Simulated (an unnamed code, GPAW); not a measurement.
## MnSe2 (model structure): what the settings do to the optical spectrum

Aim: to see which settings the spectrum of MnSe2 (model structure) depends on. The structure is a model built here, which may or may not match a known phase. The cell is first relaxed with the unnamed code.

Main program and level: GPAW 26.7.0; DFT, LDA, plane-wave PAW (GPAW data sets), scalar-relativistic, RPA, optical limit.

### Step 1. The starting structure

The cell holds 3 atoms: 2 Se and 1 Mn. Cell: a = 3.622 Å, b = 3.622 Å, c = 29.433 Å, α = 90.0°, β = 90.0°, γ = 60.0°. All S replaced by Se in a single layer of MnS2. Vacuum lies along c. The height across the vacuum is the one that the program set for its solve, not the one typed.

### Step 2. Relaxation

Spectra hang on bond lengths, so the cell is first brought to its minimum.

This step: DFT, LDA, plane-wave PAW, default files, scalar-relativistic, relaxation (unnamed code).

The input, input.yaml:

```yaml
crystal:
  lattice:
    - [3.6222678457, -2.9e-09, 0.0]
    - [1.8111339254, 3.1369759723, 0.0]
    - [0.0, 0.0, 18.61412791]
  atoms:
    - { symbol: Se, position: [0.0, 0.0, 0.57565133] }
    - { symbol: Se, position: [0.6666666667, 0.6666666667, 0.42434867] }
    - { symbol: Mn, position: [0.3333333333, 0.3333333333, 0.5], spin: 4.0 }
  periodic: [true, true, false]
magnetization:
  spin_polarized: true
kpoints:
  mp_grid: { grid: [7, 7, 1] }
scf:
  occupations: { method: fermi_dirac, width: 0.05 }
hamiltonian:
  xc: lda
output:
  forces: true
  stress: true
relax:
  f_tol: 0.02
  max_steps: 50
  cell: {}
```

The run is started by

```sh
> dft run input.yaml --threads 1 --pin off --max-ram 4096MiB --backend cpu --events-out ev --progress --plain --runs-dir out
```

Numbers of over 12 decimals in the logs are rounded to 6 here.

The program printed:

```text
[...]
cell:  # Å, volume = 277.8092 Å³
    - [3.301358, -2.6633513631379917e-9, 0]
    - [1.650679, 2.859060, 0]
    - [0, 0, 29.432734]
  atoms:
    - { symbol: Se, position: [2.8265560542457094e-19, 2.82655604634647e-19, 0.365687] }
    - { symbol: Se, position: [0.666667, 0.666667, 0.266743] }
    - { symbol: Mn, position: [0.333333, 0.333333, 0.316215] }
[key lines of the parts left out:]
SCF converged after 9 iterations
Magnetization: 2.5492 μB (24.7746 up, 22.2254 down)
Free energy (F): -14608.853257 eV
Fermi energy:    -5.372118 eV
P = ½ c Tr σ = -0.0086 N/m
```

Run time: 49 s. Hardware: 1 thread of Arm Neoverse V2, shared host; peak memory 0.58 GiB.

With the open boundary the program solves in a cell lengthened to 29.4 Å along the normal; volumes below are of that cell.

Step by step:

```
step  energy less that of the first step (eV)  largest force component (eV/Å)  volume (Å³)
   1                                   0.0000                          0.9413       334.44
   2                                  -0.2867                          0.3059       310.71
   3                                  -0.4031                          0.4472       281.45
   4                                  -0.4210                          0.0580       277.11
   5                                  -0.4213                          0.0027       277.81
  6*                                  -0.4194                          0.0029       277.81
```

Relaxation steps marked * repeat the geometry before them on a plane-wave basis chosen anew for their cell, so energy and pressure can jump there.

Forces are held to the 12 operations that the run works with; a distortion that breaks them can't arise in this run.

```
cell as run  before  after  change
      a (Å)   3.622  3.301  -8.9 %
      b (Å)   3.622  3.301  -8.9 %
```

The atoms that moved most (Å, along periodic axes as changes of fractional coordinates times the final cell, across vacuum about the mean position):

```
atom     dx     dy      dz  length
 Se1  0.000  0.000   0.048   0.048
 Se2  0.000  0.000  -0.048   0.048
```

The relaxed structure:

```
Se Mn
1.0
     3.30136    0.00000    0.00000
     1.65068    2.85906    0.00000
     0.00000    0.00000   29.43273
Se Mn
2 1
Direct
  0.00000 0.00000 0.36569
  0.66667 0.66667 0.26674
  0.33333 0.33333 0.31621
```

The relaxation ends with a largest force component of 0.0029 eV/Å.

### Step 3. Ground state

The self-consistent density comes first; it also tells whether there is a gap, which decides the occupations and the need for a Drude term.

This step: DFT, LDA, plane-wave PAW (GPAW data sets), scalar-relativistic, ground state (GPAW 26.7.0).

The cell differs from the one that the last finished run ended in (c 29.433 → 18.614 Å).

The input, gs.py:

```python
from ase import Atoms
from ase.dft.bandgap import bandgap
from gpaw import GPAW, PW, FermiDirac

atoms = Atoms(['Se', 'Se', 'Mn'],
              cell=[[3.301358413909, -0.000000002707, 0.000000000000],
                    [1.650679209298, 2.859060252089, 0.000000000000],
                    [0.000000000000, 0.000000000000, 18.614127910000]],
              scaled_positions=[[0.000000000000, 0.000000000000, 0.578225677200],
                                [0.666666666667, 0.666666666667, 0.421774322800],
                                [0.333333333333, 0.333333333333, 0.500000000000]],
              pbc=[True, True, False])
atoms.set_initial_magnetic_moments([0.0, 0.0, 4.0])
atoms.calc = GPAW(mode=PW(500), xc='LDA', kpts={'size': (8, 8, 1), 'gamma': True},
                  occupations=FermiDirac(0.05), maxiter=150, txt='gs.txt')
print('energy (eV)', atoms.get_potential_energy())
print('Fermi level (eV)', atoms.calc.get_fermi_level())
print('valence electrons', atoms.calc.get_number_of_electrons())
print('gap (eV)', bandgap(atoms.calc, output=None)[0])
print('direct gap (eV)', bandgap(atoms.calc, direct=True, output=None)[0])
print('moments', atoms.get_magnetic_moments().round(3).tolist())
atoms.calc.write('gs.gpw')
```

The run is started by

```sh
> OMP_NUM_THREADS=1 python gs.py
```

The program printed:

```text
__  _  _
 | _ |_)|_||  |
 |__||  | ||/\| - 26.7.0

Versions:
  Python: 3.12.14
  ASE:    3.29.0
  Numpy:  2.5.5
  Scipy:  1.18.1
  Libxc:  7.0.0

Input parameters:
  mode=PW(ecut=500.0),
  kpts=MonkhorstPack(size=(8, 8, 1), gamma=True),
  maxiter=150,
  occupations=Occupations(name='fermi-dirac', width=0.05, fixmagmom=False),
  xc=XC(name='LDA')

Diagonalizing LCAO Hamiltonian
Converting LCAO to pw mode

       Se
[...]
|          6 |        -7.084 |     1.000 |        -6.707 |     1.000 |
[...]
|         19 |         4.196 |     0.000 |         4.230 |     0.000 |
|         20 |         5.144 |     0.000 |         5.266 |     0.000 |

No gap
No difference between direct/indirect transitions
vacuum-level: 3.961  # V

--- standard output ---
energy (eV) -20.191094
Fermi level (eV) -1.323199
valence electrons 27.0
gap (eV) 0.0
direct gap (eV) 0.0
moments [-0.032, -0.032, 2.424]
[key lines of the parts left out:]
Converged in 17 steps
Free energy:     -20.198133
dipole moment: (-17.785416, -10.268415, 0.000140)  # |e|*Ang
```

Numbers from this step:

```
energy       : -20.19 eV
Fermi energy : -1.323 eV
electrons    : 27
site moments : -0.032, -0.032, 2.424 μB
```

There are states at the Fermi level within the smearing, so the occupations stay smeared and the carriers get a Drude term.

### Step 4. Bands for the response

At the fixed density, many empty bands are solved on the mesh of the response, since the spectrum sums over them.

This step: DFT, LDA, plane-wave PAW (GPAW data sets), scalar-relativistic, bands at fixed density (GPAW 26.7.0).

The input, nscf.py:

```python
from ase.dft.bandgap import bandgap
from gpaw import GPAW, FermiDirac

calc = GPAW('gs.gpw').fixed_density(kpts={'size': (30, 30, 1), 'gamma': True}, nbands=53, convergence={'bands': 47},
                                    occupations=FermiDirac(0.05), txt='nscf.txt')
print('gap (eV)', bandgap(calc, output=None)[0])
print('direct gap (eV)', bandgap(calc, direct=True, output=None)[0])
print('top band over the Fermi level (eV)', min(calc.get_eigenvalues(kpt=k)[46] for k in range(len(calc.get_ibz_k_points()))) - calc.get_fermi_level())
calc.write('full.gpw', mode='all')
```

The run is started by

```sh
> OMP_NUM_THREADS=1 python nscf.py
```

The program printed:

```text
Diagonalizing LCAO Hamiltonian
Converting LCAO to pw mode
convergence criteria:
- Maximum integral of absolute [eigenst]ate change: 4e-08 eV^2 / valence electron
maximum number of iterations: 150

SCF iterations
|iter     |      energy | eigst |  dens |  magmom |
|iter:   1||             | +3.47 |       |  +2.4674|
|iter:   2||             | +2.12 |       |  +2.4674|
|iter:   3||             | +1.28 |       |  +2.4674|
[...]
|iter:  13||             | -6.66 |       |  +2.4674|
|iter:  14||             | -7.19 |       |  +2.4674|
|iter:  15||             | -7.63c|       |  +2.4674|
SCF steps: 15
  __  _  _
 | _ |_)|_||  |
 |__||  | ||/\| - 26.7.0

Versions:
  Python: 3.12.14
  ASE:    3.29.0
  Numpy:  2.5.5
  Scipy:  1.18.1
  Libxc:  7.0.0

Input parameters:
  mode=PW(ecut=500.0),
  convergence={'bands': 47},
  gpts=array([18, 18, 96]),
  kpts=MonkhorstPack(size=(30, 30, 1), gamma=True),
  maxiter=150,
  nbands=53,
  occupations=Occupations(name='fermi-dirac', width=0.05, fixmagmom=False),
  parallel={},
  xc=XC(name='LDA')

--- standard output ---
gap (eV) 0.0
direct gap (eV) 0.0
top band over the Fermi level (eV) 17.686886
```

### Step 5. Dielectric function, RPA

Transitions between filled and empty bands, summed over the zone, give the optical response, so mesh, band count and broadening shape it.

The induced potential is part of this response.

This step: DFT, LDA, plane-wave PAW (GPAW data sets), scalar-relativistic, RPA, optical limit (GPAW 26.7.0).

The input, df.py:

```python
from gpaw.response.df import DielectricFunction

df = DielectricFunction('full.gpw', frequencies={'type': 'nonlinear', 'domega0': 0.03, 'omega2': 8},
                        ecut=30,
                        eta=0.1,
                        nbands=47,
                        truncation='2D',
                        rate=0.05,
                        txt='df.txt')
for direction in ['x', 'z']:
    df.get_polarizability(xc='RPA', direction=direction, filename=f'df_{direction}.csv')
```

The run is started by

```sh
> OMP_NUM_THREADS=1 python df.py
```

The program printed:

```text
Using integrator: PointIntegrator
NonLinearFrequencyDescriptor(from 0.000 to 102.839 eV, 543 points)
Nonperiodic BCs:  [False False  True]
Using integrator: PointIntegrator
NonLinearFrequencyDescriptor(from 0.000 to 102.839 eV, 543 points)
Nonperiodic BCs:  [False False  True]
Using integrator: PointIntegrator

Calculating chi0 body with:
    Ground state adapter containing:
    Number of spins: 2
    Number of kpoints: 900
    Number of irreducible kpoints: 91
    Number of completely occupied states: 10
    Number of partially occupied states: 16

[...]
Integral kind: spectral function wings

Calculating drude chi0 with:
    Number of frequency points:543
    Plasma frequency decay rate: 0.05 eV

    Ground state adapter containing:
    Number of spins: 2
    Number of kpoints: 900
    Number of irreducible kpoints: 91
    Number of completely occupied states: 10
    Number of partially occupied states: 16

Symmetries of q_c:
    Direct symmetries (Uq -> q): 6
    Indirect symmetries (TUq -> q): 6
In total 12 allowed symmetries.

91 groups of equivalent kpoints. 89.888889% reduction.

Integral kind: intraband
Plasma frequency:
[[2.19+0.j 0.  +0.j 0.  +0.j]
 [0.  +0.j 2.19+0.j 0.  -0.j]
 [0.  +0.j 0.  +0.j 0.05+0.j]]
```

Read-outs, printed or worked out from the files:

- strongest absorbance peak: 3.342 eV
- peak absorbance: 12.38 %

The absorbance of the free sheet, E ∥ x has structure finer than the step of the table below, so its rows give means over 0.5 eV, whole bins alone (the curve runs from 0.305 to 17.6 eV). Peaks (eV: height): 1.31: 7.27, 2.59: 10.4, 3.34: 12.4, 10.45: 11.2.

The absorbance of the free sheet, E ∥ x by photon energy; means over each step:

photon energy (eV), absorbance of the free sheet, E ∥ x (%) and a bar from the least value:
```
      1.0        5.6 ####
      1.5        6.3 ########
      2.0        6.4 ########
      2.5        9.8 #######################
      3.0        9.9 #######################
      3.5       11.3 ##############################
      4.0        9.0 ###################
      4.5        9.1 ####################
      5.0        7.1 ###########
      5.5        6.8 ##########
      6.0        6.4 ########
      6.5        6.2 #######
      7.0        6.6 #########
      7.5        7.4 ############
      8.0        8.2 ################
      8.5        8.0 ###############
      9.0        9.3 #####################
      9.5        9.6 ######################
     10.0       10.4 ##########################
     10.5       11.1 #############################
     11.0        9.9 ########################
     11.5        8.5 #################
     12.0        7.8 ##############
     12.5        7.4 ############
     13.0        7.0 ###########
     13.5        6.1 ######
     14.0        5.7 #####
     14.5        5.5 ####
     15.0        5.0 #
     15.5        4.6 
     16.0        5.0 ##
     16.5        5.2 ##
     17.0        5.3 ###
```

### Step 6. Tetrahedron sum

Another way to do the sum over the zone.

Edit df.py of step 5 so:

```diff
@@ -7,5 +7,6 @@
                         truncation='2D',
+                        integrationmode='tetrahedron integration',
                         rate=0.05,
                         txt='df.txt')
-for direction in ['x', 'z']:
+for direction in ['x']:
     df.get_polarizability(xc='RPA', direction=direction, filename=f'df_{direction}.csv')
```

The run is started by

```sh
> OMP_NUM_THREADS=1 python df.py
```

The program printed:

```text
Using integrator: TetrahedronIntegrator
NonLinearFrequencyDescriptor(from 0.000 to 102.839 eV, 543 points)
Nonperiodic BCs:  [False False  True]
Using integrator: TetrahedronIntegrator
NonLinearFrequencyDescriptor(from 0.000 to 102.839 eV, 543 points)
Nonperiodic BCs:  [False False  True]
Using integrator: TetrahedronIntegrator

Calculating chi0 body with:
    Ground state adapter containing:
    Number of spins: 2
    Number of kpoints: 900
    Number of irreducible kpoints: 91
    Number of completely occupied states: 10
    Number of partially occupied states: 16

[...]
In total 12 allowed symmetries.

91 groups of equivalent kpoints. 89.888889% reduction.

Calculating drude chi0 with:
    Number of frequency points:543
    Plasma frequency decay rate: 0.05 eV

    Ground state adapter containing:
    Number of spins: 2
    Number of kpoints: 900
    Number of irreducible kpoints: 91
    Number of completely occupied states: 10
    Number of partially occupied states: 16

Symmetries of q_c:
    Direct symmetries (Uq -> q): 6
    Indirect symmetries (TUq -> q): 6
In total 12 allowed symmetries.

91 groups of equivalent kpoints. 89.888889% reduction.

Plasma frequency:
[[2.26+0.j 0.  -0.j 0.  +0.j]
 [0.  -0.j 2.26-0.j 0.  +0.j]
 [0.  -0.j 0.  +0.j 0.05+0.j]]
```

This step gave:

| Item | Value |
| --- | --- |
| strongest absorbance peak | 3.355 eV |
| peak absorbance | 12.56 % |

The tetrahedron sum gives smoother curves; where it departs from the point sum, at least one of the two isn't converged on this mesh.

The absorbance of the free sheet has structure finer than the step of the table below, so its rows give means over 0.5 eV, whole bins alone (the curve runs from 0.305 to 17.6 eV). Peaks (eV: height): base run 1.31: 7.27, 2.59: 10.4, 3.34: 12.4, 10.45: 11.2; tetrahedron sum 1.38: 7.46, 2.55: 11.0, 3.34: 12.6, 10.38: 11.3, 16.85: 5.60.

The runs together. The absorbance of the free sheet by photon energy; means over each step:

```
photon energy (eV)  base run (%)  tetrahedron sum (%)
               1.0          5.57                 5.22
               1.5          6.34                 6.70
               2.0          6.44                 6.63
               2.5          9.80                 10.2
               3.0          9.87                 10.1
               3.5          11.3                 11.7
               4.0          8.98                 9.53
               4.5          9.09                 9.60
               5.0          7.06                 7.31
               5.5          6.84                 6.89
               6.0          6.45                 6.07
               6.5          6.24                 5.66
               7.0          6.65                 6.00
               7.5          7.40                 6.81
               8.0          8.20                 7.63
               8.5          8.03                 7.23
               9.0          9.29                 8.46
               9.5          9.64                 9.14
              10.0          10.4                 9.96
              10.5          11.1                 11.1
              11.0          9.94                 10.1
              11.5          8.46                 8.80
              12.0          7.78                 7.99
              12.5          7.36                 7.39
              13.0          7.02                 7.15
              13.5          6.08                 6.18
              14.0          5.74                 5.80
              14.5          5.55                 5.63
              15.0          4.96                 5.08
              15.5          4.64                 4.74
              16.0          5.05                 5.07
              16.5          5.20                 5.50
              17.0          5.29                 5.56
```

The strongest peak goes from 3.34 to 3.35 eV.

(Continued in part 2 of 2.)

[Machine, clock and banner lines and Python warnings are left out of the logs.]

[Logs are printed without paths, hosts, clocks, repeated set-up lines and the standing remarks that a program may print on its own settings, such as how far it seeks lower states.]

[Hosts, paths, dates, database ids (printed as entryN), source tags and the programs' standing remarks are cut or masked in the printed files.]
